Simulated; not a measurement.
# AlN (F-43m): V_N, q = +3, part 2 of 2

How does the lattice of AlN (F-43m) respond to V_N at charge +3, and which states lie at the filling edge? The model is a cell of 54 host atoms with 1 N taken out.

Plane-wave PAW DFT, r2SCAN; relaxation and single points of a defect supercell at fixed charge in a uniform background.

So far: The structure; Geometry, r2SCAN.

## (3) Levels and charges at this geometry

Level of this step: plane-wave PAW DFT, r2SCAN; single point of a charged defect supercell on the structure relaxed with r2SCAN; PAW set soft_1.

Defect states can disperse in a cell of this size, so the energy is taken again at a 2×2×2 shifted mesh, on the relaxed structure. This run also reports how far each state near the gap is spread.

The sampling is now a 2×2×2 shifted mesh.

qp3.point/input.yaml

```yaml
crystal:
  checkpoint: "../qp3.relax.run"
  host: checkpoint
total_charge: 3
basis:
  ecutwfc: 500
  xc_grid: 2
hamiltonian:
  xc: r2scan
  pseudopotentials: { kind: paw, paw: { folder: soft_1 } }
kpoints:
  mp_grid: { grid: [2, 2, 2], shift: [0.5, 0.5, 0.5] }
scf:
  occupations: { method: fermi_dirac, width: 0.01 }
  max_iter: 80
output:
  forces: true
  eigenvalues: true
  charged_corrections:
    epsilon: 4.64
    static_epsilon: 8.51
    defect_position: [0.416667, 0.416667, 0.416667]
  eigenstates: { localisation: true }
  populations: true
  band_densities: [{ bands: [v1, v1] }, { bands: [c1, c1] }]
  write_density: true
  write_potential: true
  volumetric_format: npy
checkpoint:
  read: "../qp3.relax.run"
  write: "../qp3.point.run"
  compress: false
  write_wavefunctions: false
  write_every: 100000
```

The run is started by

```console
$ dft run input.yaml --threads 4 --pin off --max-ram 7536MiB --backend cpu --events-out ev --progress --plain --runs-dir out
```

Numbers of over 12 decimals in the logs are rounded to 6 here.

The program printed:

```text
[...]
crystal.checkpoint: the structure is that of <dir>, a `relax` run, at its step 8: its result, under r2scan at a charge of 3 e; 53 atoms read, 0 with a starting moment; crystal.structure_sha256 for this input is
[...]
Crystal: 53 atoms, lattice volume = 563.102 Å³
Basis set: ecut = 500 eV, 14331 PW (Γ), exchange–correlation on 144×144×144 points (8 copies of the dense FFT grid, shifted against one another)
Bands: 157, of which v1, the nominal top of the filled ones, is band 104 counted from 1 (103 counted from 0)
Symmetry: 1 space group operations
[...]
k-points: 4 of 8 (time reversal used)
[...]
Stability of the state it starts from, as read at its close in the unpolarized treatment: not read negative (Ritz values of 1 − χ₀K, real part plus size of imaginary part, from 0.98 to 1.4, by its mixing steps under no symmetry)
[...]
SCF iter   7: F=-24702.429995 eV  HF=-24702.429995 eV  |F-HF|=6.64e-9  |Δ(HF+E_count)|=   5.14e-8  Δρ=1.80e-6  dr2=2.04e-8  dr2_τ=1.42e-9  ethr=4.81e-11  ⟨swp⟩=17.5  Hψ=5037  notcnv=0
SCF 1 converged in 7 iterations: F = -24702.429995 eV  dr2 = 2.04e-8
[...]
SCF converged after 7 iterations
Free energy (F): -24702.429995 eV
[...]
Internal energy: -24702.429995 eV  (E = F + TS)
E sigma→0 (E₀):  -24702.429995 eV
Fermi energy:    7.449402 eV
[...]
--- Forces (eV/Å), atoms counted from 1 ---
  atom   1  Al     0.03653877     0.03485443     0.03261666
  atom   2  N     -0.04825337    -0.04730379    -0.04664501
  [... 7 atoms left out ...]
  atom  10  N      0.04876000    -0.05954391    -0.05750771
  [... 1 atom left out ...]
  atom  12  N     -0.03654775    -0.06948602    -0.02144667
  [... 3 atoms left out ...]
  atom  16  N     -0.03681175    -0.02143221    -0.06840395
  [... 7 atoms left out ...]
  atom  24  N     -0.07004200    -0.03516079    -0.02363808
  [... 2 atoms left out ...]
  atom  27  Al     0.04089368     0.04169543     0.04121074
  atom  28  Al     0.03019757     0.02900677     0.09162752
  atom  29  N     -0.05589715    -0.05765495    -0.03689647
  [... 2 atoms left out ...]
  atom  32  Al     0.02724563     0.09325733     0.02966651
  atom  33  N     -0.05234761    -0.03916221    -0.05491738
  [... 10 atoms left out ...]
  atom  44  Al     0.09205407     0.02939004     0.02848753
  [... 9 atoms left out ...]
  max |Σ_I F_I| component: 1.45e-2 eV/Å
--- Charged-cell corrections in eV (Makov–Payne, q = +3.000 e, ε = 4.640 of the electrons, 8.510 with the ions) ---
[...]
E_corr1          = +4.884539  (monopole, q²α_M/2εL)
  F Makov-Payne    = n/a  (the rows are of the electrons' constant alone; dft place-levels tells what screens the charge)
[...]
--- Band table (eV) ---
[...]
[... further k-points left out ...]
--- Löwdin populations: 53 sites ---
  site symbol       q [e]
     0     Al      1.8569
     1      N      6.0065
  [... 7 atoms left out ...]
     9      N      6.0121
  [... 1 atom left out ...]
    11      N      6.0127
  [... 3 atoms left out ...]
    15      N      6.0128
  [... 7 atoms left out ...]
    23      N      6.0127
  [... 2 atoms left out ...]
    26     Al      1.8257
    27     Al      1.8253
    28      N      6.0116
  [... 2 atoms left out ...]
    31     Al      1.8253
    32      N      6.0115
  [... 10 atoms left out ...]
    43     Al      1.8253
  [... 9 atoms left out ...]
  spilling = 0.007847 (of n_electrons = 208.000000)
--- Band densities, each state counted as filled ---
  window                                       electrons  max residual (eV)  cut levels
  bands: [v1, v1]                               2.000000             3.4e-9           1
  bands: [c1, c1]                               2.000000             5.0e-5           0
```

It took 47 s on 4 threads of Intel Xeon Platinum 8259CL at 2.50GHz (Skylake/Cascade Lake), shared host; peak memory 2.4 GiB.

Under r2SCAN at a 2×2×2 shifted mesh the largest force component on this structure is 0.09 eV/Å.

From eigenstates.tsv, first k-point; energies on the run's zero. The participation number counts the atoms that a state is spread over, of 53; bands count from 0.

```csv
spin,band,energy (eV),occupation,participation,largest share on,share
both,98,6.225,2.00,21.7,N6,0.12
both,99,6.225,2.00,21.7,N14,0.10
both,100,6.320,2.00,22.5,N4,0.08
both,101,6.320,2.00,22.6,N8,0.09
both,102,6.580,2.00,20.8,N51,0.09
both,103,6.580,2.00,20.8,N47,0.08
both,104,8.312,0.00,10.4,Al28,0.15
both,105,11.224,0.00,35.2,Al27,0.07
both,106,11.495,0.00,31.1,Al44,0.08
both,107,11.496,0.00,31.1,Al28,0.09
both,108,11.604,0.00,22.4,Al27,0.15
```

Under r2SCAN at the first k-point of a 2×2×2 shifted mesh, the highest filled state is spread over 21 of 53 atoms, and the lowest empty one, 1.73 eV above it, is spread over 10 of 53 atoms.

Löwdin populations of the atoms near the centre, and their excess over far atoms of the same element, which can also hold differences between inequivalent host sites (the log counts sites from 0):

```csv
atom,distance from the centre (Å),electrons,excess
Al28,2.26,1.825,-0.037
Al32,2.27,1.825,-0.037
Al44,2.27,1.825,-0.037
Al27,2.28,1.826,-0.036
N33,3.08,6.012,-0.010
N29,3.08,6.012,-0.010
N10,3.08,6.012,-0.010
N12,3.08,6.013,-0.009
```

Smooth density of the highest filled band in the ac plane at fractional y = 0.417, through the centre, with atoms of N within 0.45 Å of it.

Ten steps, logarithmic in the rise over the least value, from '_' (0.00 × 1e-2 Å⁻³) to '@' (4.66 × 1e-2 Å⁻³), each cell a mean:
```
....--======::..______..::--::..________..::....____
____....::::..________________..::--::..____________
....__________..::..__________::==++++--..________..
----..________::--==::________::==**##**--..______::
==++--..______::==**++--::..__..==##@@%%**--::____..
--++++--..____::==**##****--..__--**%%@@%%**==::____
..::++++==..__..::==++**##++--....--**%%@@%%**==..__
____::==--::..__....::--++++--....::--++%%%%**==::__
______..::::....______..::----..__....::==++++==::__
....______....____________............__..::--::....
----::________________________..::----::________..::
++++==::______________________..::==++==::______..--
++##**--..______________________::==**##==..______::
--**##==::________________________::++##++::______..
..==####==::..____________________..--**##++::______
..--++**++--..____________________..::==**++--..____
__..::------::..____________________..::----::..____
....__..............____________....__........__....
==--..______..::::::..__________..::..__________::--
****==::______::====--..________..----::________::==
##%%##==::____::==****--::..____..--++==..______::==
**%%@@##==::__..--**##****==::____::==**==::____..--
--**%%%%##==::__::--++**##++--..____..==**==::____..
::--**##**++--........==++++--::______::====--..__..
```
Columns run along a (9.3 Å), rows up along c (9.3 Å). Atoms in or near the plane, at fractional coordinates: N at (0.08, 0.08), N at (0.08, 0.42), N at (0.08, 0.75), N at (0.42, 0.08), N at (0.42, 0.75), N at (0.75, 0.08), N at (0.75, 0.42), N at (0.75, 0.75).

Smooth density of the lowest empty band in the ac plane at fractional y = 0.417, through the centre, with atoms of N within 0.45 Å of it.

Ten steps, logarithmic in the rise over the least value, from '_' (0.00 Å⁻³) to '@' (0.11 Å⁻³), each cell a mean:
```
..____________..::--==++==--__________..--++++==--::
::..__________..----====--::..__________..::----==--
==--..________..--==++==--::..____________..::--====
**++::__________::++**++==::..______________..::--++
##%%++..::......::==####++--..______......____..::==
++##****==::::::--++####++::..______..::::..____..::
..--##@@**--....::++%%%%++::________..::::..________
__::**##**::::------++##**--..________....__________
..::----::::++**##**==------::....__________________
......__..--**##%%%%##++--........__________________
__::..__..==**%%@@@@%%##**==..__::..____..........__
::::--::..==**%%@@@@@@@@%%**==..::--::::--::::::::::
++==****::==**%%@@@@@@@@@@%%**==::++**==**++------==
######%%++--**%%@@@@@@@@@@@@%%**--++%%##%%##++====++
**##**%%**::++##@@@@@@@@@@@@@@%%++--##%%**##++======
====--==++----##%%@@@@@@@@@@@@%%##==--++==--====----
::::....::::..==##%%%%%%%%%%%%%%##++..::--....::::::
________..::....==**############**==....::..________
__________....::::::==++++++++++==::::::::..________
____________..::--++++--::----::..==++++--..________
____..__________::++%%##==..____::**%%##==..________
__......________..--**%%**--....::++%%%%==--..______
__......______..--++####==--::..::::--==%%##==::..__
______________..--==**##++::__......__--**##**==::..
```
Columns run along a (9.3 Å), rows up along c (9.3 Å). Atoms in or near the plane, at fractional coordinates: N at (0.08, 0.08), N at (0.08, 0.42), N at (0.08, 0.75), N at (0.42, 0.08), N at (0.42, 0.75), N at (0.75, 0.08), N at (0.75, 0.42), N at (0.75, 0.75).

Electrostatic potential energy in the ac plane at fractional y = 0.417, through the centre, with atoms of N within 0.45 Å of it. With pseudopotentials it is smooth inside the atoms' cores, unlike the true potential.

Values in eV, 13 rows by 16 columns, each cell a mean:
```
 -6   5   9   6  -5  -7   1   9   9  -1  -7  -3   8   9   2  -7
  0   5  10  10   7   1   3   9  11   9   3   1   8  11  10   5
-16 -23   2   6   7  -4 -26  -6  10  10   5 -23 -15   8  10   9
 -6 -32 -19   0  -5  -2 -26 -29   1   0   1 -15 -33  -6   1   0
 -4   3   5   6  -4  -4   4   3   6  -4  -7  -1   4   6   0  -7
 -2   6  11  10   7   4   6  10  11   7  -1   0   8  11   9   1
 -8  -9   8  11  10   8   8   9  10  11   5 -13  -3  10  10   9
-13 -39 -15   7   7   8   8   8   8   7   5 -26 -36  -3   4   4
 -2  -5  -5   1  -4   1   7   9   7   2  -4  -3  -8   1  -2  -7
 -6   4   9   4  -5  -4   5   9  10   6  -3  -6   3   9   5  -4
 -1   2  10  10   7   1   0   9  11  11   7  -3   3   9  10   8
-17 -35  -6   8   7  -4 -35 -19   7   8   4 -29 -29   3   7   8
 -2 -19 -14   2  -5  -2 -13 -21   1  -3  -2  -7 -23  -5  -2  -4
```
Columns run along a (9.3 Å; values clipped at the 3rd and 97th percentile), rows up along c (9.3 Å). Atoms in or near the plane, at fractional coordinates: N at (0.08, 0.08), N at (0.08, 0.42), N at (0.08, 0.75), N at (0.42, 0.08), N at (0.42, 0.75), N at (0.75, 0.08), N at (0.75, 0.42), N at (0.75, 0.75).

From the caveats of place-levels on the r2SCAN run of this state at a 2×2×2 shifted mesh, each cut to its opening words:

- charge +3: it parts from the run that its charge is read beside by 3 carriers, of which the mean alone is read, by its potential at epsilon 4.64, taken for that of held [...]
- charge +3: its alignment with the host at atomic sites is doubtful: the mean over the far sites moves by -0.4330 eV from their farther parts to their nearer, more than [...]
- charge +3: its displacements don't fall off away from the defect: farther atoms stand 0.012 Å off the host's places

## (4) What came out

```json
{
 "charge": "+3",
 "total moment": "none, the run has no spin polarisation",
 "energy gained in the first finished relaxation of this state as set up": "3.26 eV, from the randomly displaced start",
 "largest displacement from the ideal sites": "0.38 Å",
 "atoms nearest to the centre": "Al 2.26, Al 2.27, Al 2.27, Al 2.28, N 3.08, N 3.08, N 3.08, N 3.08, N 3.08, N 3.09, N 3.09, N 3.09, N 3.09, N 3.09 Å",
 "highest filled state at the first k-point": "spread over 21 of 53 atoms",
 "lowest empty state at the first k-point": "1.73 eV above it, spread over 10 of 53 atoms"
}
```

What this shows: At charge +3 the cell relaxes by 3.26 eV from its start (a figure that depends in part on that start) in its first finished relaxation; after the last one (r2SCAN) atoms stand up to 0.38 Å from the ideal sites; at the first k-point the highest filled state is spread over 21 of 53 atoms and the lowest empty one lies 1.73 eV above it. place-levels (r2SCAN) holds charge +3 at 0 μB, and puts (+3/+2) at -0.21 eV above the valence top, with a gap of 3.92 eV. The energy fell by 3.259 eV from the randomly displaced start; against the sites as typed, Al27 ends farthest off, by 0.38 Å, once the mean shift is taken out. Against a neutral run at the same places, place-levels reads the difference in charge as narrow (1.18 Å where it is widest against the cell, wide from 1.31 Å); the carrier so read can be that of either run. Limits: r2SCAN makes the gap too small and tends to spread out bound carriers.

[Logs are printed without paths, hosts, clocks, repeated set-up lines and the standing remarks that a program may print on its own settings, such as how far it seeks lower states.]

[Hosts, paths, dates, database ids (printed as entryN), source tags and the programs' standing remarks are cut or masked in the printed files.]

[A defect's name tells the site on which it was built; relaxed atoms can leave that site.]

[For some hosts the program warned that the k-mesh of the response run may be too coarse for force constants and the static dielectric constant; such warnings are not shown here.]
